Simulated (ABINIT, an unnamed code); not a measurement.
# HgS (P3_221): G0W0 on several meshes in ABINIT

How does the mesh move the gap of HgS (P3_221)?

Main program and level: ABINIT 10.8.3; PBE and many-body steps on it, plane waves.

### 1. Starting point

The structure is trigonal, space group P3_221 (No. 154). The conventional cell has a = 4.431 Å, b = 4.431 Å, c = 9.746 Å, α = 90.00°, β = 90.00°, γ = 120.00°. Hg has 2 S at 2.39 Å nearest. Nearest to S lie 2 Hg at 2.39 Å. Farther neighbours and most contacts between anions are not listed.

Coordinates:

```cif
data_structure
_symmetry_space_group_name_H-M 'P3_221'
_symmetry_Int_Tables_number 154
_cell_length_a 4.4307
_cell_length_b 4.4307
_cell_length_c 9.7456
_cell_angle_alpha 90.000
_cell_angle_beta 90.000
_cell_angle_gamma 120.000
_cell_volume 165.69
loop_
_atom_site_label
_atom_site_type_symbol
_atom_site_symmetry_multiplicity
_atom_site_Wyckoff_symbol
_atom_site_fract_x
_atom_site_fract_y
_atom_site_fract_z
_atom_site_occupancy
Hg1 Hg 3 a 0.24155 0.00000 0.66667 1
S1 S 3 b 0.54349 0.00000 0.16667 1
```

The cell and positions are those that the Materials Project relaxed with its own functionals (PBE, PBE+U or r2SCAN), kept fixed. Spin-orbit coupling is left out unless a step names it.

### 2. Empty states on the mesh, 3×3×2 mesh, 585 bands

This step: ABINIT 10.8.3; DFT, PBE, plane waves, norm-conserving pseudopotentials.

The sums over transitions need many empty states on a uniform mesh; this step solves for them.

Input file run.abi:

```
acell 3*1.0 Angstrom
rprim 
  4.430708136521 0.000000000020 0.000000000000
  -2.215354068278 3.837105802972 0.000000000000
  0.000000000000 0.000000000000 9.745591000000
ntypat 2
znucl 80 16
natom 6
typat 1 1 1 2 2 2
xred 
  0.241550000000 -0.000000000000 0.666666666667
  0.758450000000 0.758450000000 -0.000000000000
  0.000000000000 0.241550000000 0.333333333333
  0.543488000000 -0.000000000000 0.166666666667
  0.456512000000 0.456512000000 0.500000000000
  0.000000000000 0.543488000000 0.833333333333
pp_dirpath "pseudos"
pseudos "Hg.upf, S.upf"
ecut 29
ngkpt 3 3 2
nshiftk 1
shiftk 0 0 0
kptopt 1
chksymbreak 0
iscf -2
irdden 1
istwfk *1
nband 585
nbdbuf 52
tolwfr 1e-09
nstep 60
prtvol 0
indata_prefix "in"
outdata_prefix "out"
tmpdata_prefix "tmp"
```

Command:

```bash
$ OMP_NUM_THREADS=1 mpirun -n 16 abinit run.abi > log
```

Numbers of over 12 decimals in the logs are rounded to 6 here.

What it wrote:

```text
.Version 10.8.3 of ABINIT. v10.8.2 released Aug 2026.

 Symmetries : space group P3_2 2 1 (#154); Bravais hP (primitive hexag.)
[... echo of the input left out ...]
== DATASET  1 ==================================================================
-   mpi_nproc: 16, omp_nthreads: 1 (-1 if OMP is not activated)
-    --> not optimal distribution: autoparal keyword recommended in input file <--

--- !DatasetInfo
iteration_state: {dtset: 1, }
dimensions: {natom: 6, nkpt: 6, mband: 585, nsppol: 1, nspinor: 1, nspden: 1, mpw: 8400, }
cutoff_energies: {ecut:  29.0, pawecutdg:  -1.0, }
[...]
4.56110    4.56602    4.56602    4.58256    4.58279    4.58874    4.59781    4.59819
   4.60480    4.61119    4.61135    4.63772    4.64005    4.64365    4.64589    4.65945
   4.67374
 prteigrs : prtvol=0 or 1, do not print more k-points.

== END DATASET(S) ==============================================================
================================================================================

 -outvars: echo values of variables after computation  --------
            nband         585
             nkpt           6
          spgroup         154
 [... the other variables as echoed above ...]

 Calculation completed.
```

Wall time 12 min (16 MPI ranks of AMD EPYC 7R43, shared host); peak memory 1.8 GiB.

This step gave:

- gap: 1.689 eV
- k of the valence top: 0, 0, 0.5
- k of the conduction bottom: 0, 0, 0
- least direct gap: 1.701 eV
- k points computed: 6
- lowest point of the top converged band, above the valence top: 112.3808 eV

On this mesh the gap is 1.689 eV.

The density comes from a self-consistent run that is not shown.

### 3. Screening, 3×3×2 mesh, 240 bands, screening to 141.5 eV

The RPA dielectric matrix is built and inverted for each q.

This step: RPA screening on PBE, plane waves, norm-conserving pseudopotentials.

run.abi: that of step 2 with these lines changed.

```diff
@@ -24,10 +24,11 @@
 chksymbreak 0
-iscf -2
-irdden 1
 istwfk *1
-nband 585
-nbdbuf 52
-tolwfr 1e-09
-nstep 60
-prtvol 0
+occopt 1
+irdwfk 1
+optdriver 3
+nband 240
+ecuteps 5.2
+inclvkb 2
+awtr 1
+symchi 1
 indata_prefix "in"
```

What it wrote:

```text
.Version 10.8.3 of ABINIT. v10.8.2 released Aug 2026.

 Symmetries : space group P3_2 2 1 (#154); Bravais hP (primitive hexag.)
[... echo of the input left out ...]
== DATASET  1 ==================================================================
-   mpi_nproc: 16, omp_nthreads: 1 (-1 if OMP is not activated)

--- !DatasetInfo
iteration_state: {dtset: 1, }
dimensions: {natom: 6, nkpt: 6, mband: 240, nsppol: 1, nspinor: 1, nspden: 1, mpw: 8400, }
cutoff_energies: {ecut:  29.0, pawecutdg:  -1.0, }
electrons: {nelect:   7.80000000E+01, charge:   0.00000000E+00, occopt:   1.00000000E+00, tsmear:   1.00000000E-02, }

 SCREENING: Calculation of the susceptibility and dielectric matrices

 Based on a program developped by R.W. Godby, V. Olevano, G. Onida, and L. Reining.
 Incorporated in ABINIT by V. Olevano, G.-M. Rignanese, and M. Torrent.
.Using double precision arithmetic ; gwpc =  8

[... cell and pseudopotentials left out ...]
--------------------------------------------------------------------------------

 ==== K-mesh for the wavefunctions ====
 Number of points in the irreducible wedge :     6
[... list of points left out ...]
 Together with  6 symmetry operations and time-reversal symmetry
 yields    18 points in the full Brillouin Zone.

 ==== Q-mesh for the screening function ====
 Number of points in the irreducible wedge :     6
[... list of points left out ...]
 Together with  6 symmetry operations and time-reversal symmetry
 yields    18 points in the full Brillouin Zone.

 setmesh: FFT mesh size selected  =    27x   27x   72
          total number of points  =        52488

 vcoul_init : cutoff-mode = AUXILIARY_FUNCTION
 q-points for optical limit:   1
     1)      0.000010    0.000020    0.000030

- screening: taking advantage of time-reversal symmetry
- Maximum band index for partially occupied states nbvw = 39
- Remaining bands to be divided among processors   nbcw = 201
- Number of bands treated by each node ~12

 Number of electrons calculated from density =   78.0000; Expected =   78.0000
 average of density, n =  0.069761
 r_s =    1.5070
 omega_plasma =   25.4778 [eV]

 calculating chi0 at frequencies [eV] :
  1    0.000000E+00    0.000000E+00
  2    0.000000E+00    2.547781E+01

--------------------------------------------------------------------------------
  q-point number  1        q = ( 0.000000, 0.000000, 0.000000) [r.l.u.]
--------------------------------------------------------------------------------
[... chi0 elements left out ...]
 For q-point:  0.000010 0.000020 0.000030
  dielectric constant =   6.3112
  dielectric constant without local fields =   7.7809

  Average fulfillment of the sum rule on Im[epsilon] for q-point    1 :     71.22  [%]
[... wings left out ...]
  q-point number  2        q = ( 0.333333, 0.000000, 0.000000) [r.l.u.]
--------------------------------------------------------------------------------
[... chi0 elements left out ...]
  Average fulfillment of the sum rule on Im[epsilon] for q-point    2 :     72.90  [%]

 [... 4 further q-points ...]
```

It took 2.3 min on 16 MPI ranks; peak memory 7.4 GiB.

Numbers from this step:

```yaml
eps_infinity_with_local_fields_on_this_mesh_along_the_program_s_q_direction: 6.311
the_same_without_local_fields: 7.781
plasma_frequency: 25.48 eV
plane_waves_in_the_screening_matrix: 649
```

Local fields lower ε∞ by 19 %. On a Γ-centred mesh this coarse the value itself is usually too large, while a short band sum pulls it down.

### 4. 3×3×2

The self-energy is evaluated for the states that the input lists, and the levels follow from it, in one-shot runs by the linearised quasiparticle equation.

This step: G0W0 on PBE, plane waves, norm-conserving pseudopotentials.

run.abi: that of step 3 with these lines changed.

```diff
@@ -27,8 +27,17 @@
 irdwfk 1
-optdriver 3
+optdriver 4
 nband 240
+gwcalctyp 0
+ecutsigx 29
+symsigma 1
+nkptgw 2
+kptgw 
+  0.0000000000 0.0000000000 0.5000000000
+  0.0000000000 0.0000000000 0.0000000000
+bdgw 
+  38 41
+  38 42
 ecuteps 5.2
-inclvkb 2
-awtr 1
-symchi 1
+irdscr 1
+ppmodel 1
 indata_prefix "in"
```

What it wrote:

```text
.Version 10.8.3 of ABINIT. v10.8.2 released Aug 2026.

 Symmetries : space group P3_2 2 1 (#154); Bravais hP (primitive hexag.)
[... echo of the input left out ...]
== DATASET  1 ==================================================================
-   mpi_nproc: 16, omp_nthreads: 1 (-1 if OMP is not activated)

--- !DatasetInfo
iteration_state: {dtset: 1, }
dimensions: {natom: 6, nkpt: 6, mband: 240, nsppol: 1, nspinor: 1, nspden: 1, mpw: 8400, }
cutoff_energies: {ecut:  29.0, pawecutdg:  -1.0, }
electrons: {nelect:   7.80000000E+01, charge:   0.00000000E+00, occopt:   1.00000000E+00, tsmear:   1.00000000E-02, }

 SIGMA: Calculation of the GW corrections

 Based on a program developped by R.W. Godby, V. Olevano, G. Onida, and L. Reining.
 Incorporated in ABINIT by V. Olevano, G.-M. Rignanese, and M. Torrent.
.Using double precision arithmetic ; gwpc =  8

[... cell and pseudopotentials left out ...]
--------------------------------------------------------------------------------

 ==== K-mesh for the wavefunctions ====
 Number of points in the irreducible wedge :     6
[... list of points left out ...]
 Together with  6 symmetry operations and time-reversal symmetry
 yields    18 points in the full Brillouin Zone.

 ==== Q-mesh for screening function ====
 Number of points in the irreducible wedge :     6
[... list of points left out ...]
 Together with  6 symmetry operations and time-reversal symmetry
 yields    18 points in the full Brillouin Zone.

 vcoul_init : cutoff-mode = AUXILIARY_FUNCTION
 q-points for optical limit:   1
     1)      0.000010    0.000020    0.000030
 setmesh: FFT mesh size selected  =    36x   36x   90
          total number of points  =       116640

 Number of electrons calculated from density =   78.0000; Expected =   78.0000
 average of density, n =  0.069761
 r_s =    1.5070
 omega_plasma =   25.4778 [eV]

 === KS Band Gaps ===
  >>>> For spin  1
   Minimum direct gap =   1.7008 [eV], located at k-point      :   0.0000  0.0000  0.0000
   Fundamental gap    =   1.6891 [eV], Top of valence bands at :   0.0000  0.0000  0.5000
                                       Bottom of conduction at :   0.0000  0.0000  0.0000
 SIGMA fundamental parameters:
 PLASMON POLE MODEL  1
 number of plane-waves for SigmaX                 8355
 number of plane-waves for SigmaC and W            649
 number of plane-waves for wavefunctions          8355
 number of bands                                   240
 number of independent spin polarizations            1
 number of spinorial components                      1
 number of k-points in IBZ                           6
 number of q-points in IBZ                           6
 number of symmetry operations                       6
 number of k-points in BZ                           18
 number of q-points in BZ                           18
 number of frequencies for dSigma/dE                 9
 frequency step for dSigma/dE [eV]                0.25
 number of omega for Sigma on real axis              0
 max omega for Sigma on real axis  [eV]           0.00
 zcut for avoiding poles [eV]                     0.10

 EPSILON^-1 parameters (SCR file):
 dimension of the eps^-1 matrix on file            649
 dimension of the eps^-1 matrix used               649
 number of plane-waves for wavefunctions          8355
 number of bands                                   240
 number of q-points in IBZ                           6
 number of frequencies                               2
 number of real frequencies                          1
 number of imag frequencies                          1

 matrix elements of self-energy operator (all in [eV])

 Perturbative Calculation

--- !SelfEnergy_ee
iteration_state: {dtset: 1, }
kpoint     : [   0.000,    0.000,    0.500, ]
spin       : 1
KS_gap     :    2.466
QP_gap     :    3.588
Delta_QP_KS:    1.123
data: !SigmaeeData |
     Band     E0 <VxcDFT>   SigX SigC(E0)      Z dSigC/dE  Sig(E)    E-E0       E
       38   3.615 -14.231 -17.161   2.359   0.780  -0.282 -14.677  -0.445   3.170
       39   3.615 -14.231 -17.161   2.359   0.780  -0.282 -14.677  -0.445   3.170
       40   6.081 -13.892 -10.137  -2.910   0.802  -0.248 -13.215   0.677   6.758
       41   6.081 -13.892 -10.137  -2.910   0.802  -0.248 -13.215   0.677   6.758

--- !SelfEnergy_ee
iteration_state: {dtset: 1, }
kpoint     : [   0.000,    0.000,    0.000, ]
spin       : 1
KS_gap     :    1.701
QP_gap     :    2.772
Delta_QP_KS:    1.071
data: !SigmaeeData |
     Band     E0 <VxcDFT>   SigX SigC(E0)      Z dSigC/dE  Sig(E)    E-E0       E
       38   3.603 -14.146 -17.065   2.351   0.780  -0.282 -14.589  -0.443   3.161
       39   3.603 -14.146 -17.065   2.351   0.780  -0.282 -14.589  -0.443   3.161
       40   5.304 -14.418 -11.225  -2.410   0.802  -0.246 -13.790   0.628   5.933
       41   7.061 -11.670  -7.643  -3.343   0.812  -0.231 -11.114   0.556   7.617
       42   7.061 -11.670  -7.643  -3.343   0.812  -0.231 -11.114   0.556   7.617

== END DATASET(S) ==============================================================
================================================================================

 -outvars: echo values of variables after computation  --------
           etotal      0.0000000000E+00
            nband         240
             nkpt           6
          spgroup         154
 [... the other variables as echoed above ...]

 Calculation completed.
```

The job ended after 28 s (16 MPI ranks; peak memory 5.5 GiB; 7.3 min of CPU time).

This step gave:

* G0W0 gap on the points computed: 2.763 eV
* starting gap on the mesh: 1.689 eV
* k of the valence top: 0, 0, 0.5
* k of the conduction bottom: 0, 0, 0
* Z at the valence top: 0.78
* Z at the conduction bottom: 0.802
* least direct G0W0 gap on the computed points: 2.772 eV

The gap on the mesh goes from 1.69 eV to 2.76 eV, a correction of +1.07 eV.

### 5. Empty states on the mesh, 3×3×1 mesh, 264 bands

This step: DFT, PBE, plane waves, norm-conserving pseudopotentials.

run.abi: that of step 4 with these lines changed.

```diff
@@ -19,3 +19,3 @@
 ecut 29
-ngkpt 3 3 2
+ngkpt 3 3 1
 nshiftk 1
@@ -24,20 +24,10 @@
 chksymbreak 0
+iscf -2
+irdden 1
 istwfk *1
-occopt 1
-irdwfk 1
-optdriver 4
-nband 240
-gwcalctyp 0
-ecutsigx 29
-symsigma 1
-nkptgw 2
-kptgw 
-  0.0000000000 0.0000000000 0.5000000000
-  0.0000000000 0.0000000000 0.0000000000
-bdgw 
-  38 41
-  38 42
-ecuteps 5.2
-irdscr 1
-ppmodel 1
+nband 264
+nbdbuf 24
+tolwfr 1e-09
+nstep 60
+prtvol 0
 indata_prefix "in"
```

What it wrote:

```text
.Version 10.8.3 of ABINIT. v10.8.2 released Aug 2026.

 Symmetries : space group P3_2 2 1 (#154); Bravais hP (primitive hexag.)
[... echo of the input left out ...]
== DATASET  1 ==================================================================
-   mpi_nproc: 16, omp_nthreads: 1 (-1 if OMP is not activated)
-    --> not optimal distribution: autoparal keyword recommended in input file <--

--- !DatasetInfo
iteration_state: {dtset: 1, }
dimensions: {natom: 6, nkpt: 3, mband: 264, nsppol: 1, nspinor: 1, nspden: 1, mpw: 8400, }
cutoff_energies: {ecut:  29.0, pawecutdg:  -1.0, }
[...]
2.44073    2.44572    2.45251    2.45251    2.48002    2.49130    2.49130    2.51745
   2.52189    2.52194    2.52556    2.52557    2.53682    2.54969    2.55011    2.55845
 prteigrs : prtvol=0 or 1, do not print more k-points.

== END DATASET(S) ==============================================================
================================================================================

 -outvars: echo values of variables after computation  --------
            nband         264
             nkpt           3
          spgroup         154
 [... the other variables as echoed above ...]

 Calculation completed.
```

The job ended after 2.8 min (16 MPI ranks; peak memory 1.4 GiB; 45 min of CPU time).

This step gave:

```yaml
gap: 1.701 eV
k_of_the_valence_top: 0, 0, 0
k_of_the_conduction_bottom: 0, 0, 0
least_direct_gap: 1.701 eV
k_points_computed: 3
lowest_point_of_the_top_converged_band_above_the_valence_top: 60.0697 eV
```

On this mesh the gap is 1.701 eV.

(Part 1 of 2 ends here.)

[Paths, hosts, dates, memory and timing lines, banners, echoed tables and standing remarks are left out of the program output.]

[Logs are printed without paths, hosts, clocks, repeated set-up lines and the standing remarks that a program may print on its own settings, such as how far it seeks lower states.]

[Runs of the session that timed out or met a known fault of the program may be left out.]

[Hosts, paths, dates, database ids (printed as entryN), source tags and the programs' standing remarks are cut or masked in the printed files.]

[G0W0 gaps are taken among the corrected bands and points alone; a level outside them can change the order at an edge.]

[Where the unnamed code stands beside ABINIT at settings called matched, ABINIT's density can come from a denser mesh and the files from another edition; pairs whose starting gaps differed by over 0.03 eV were left out, so agreement reads better than it is.]
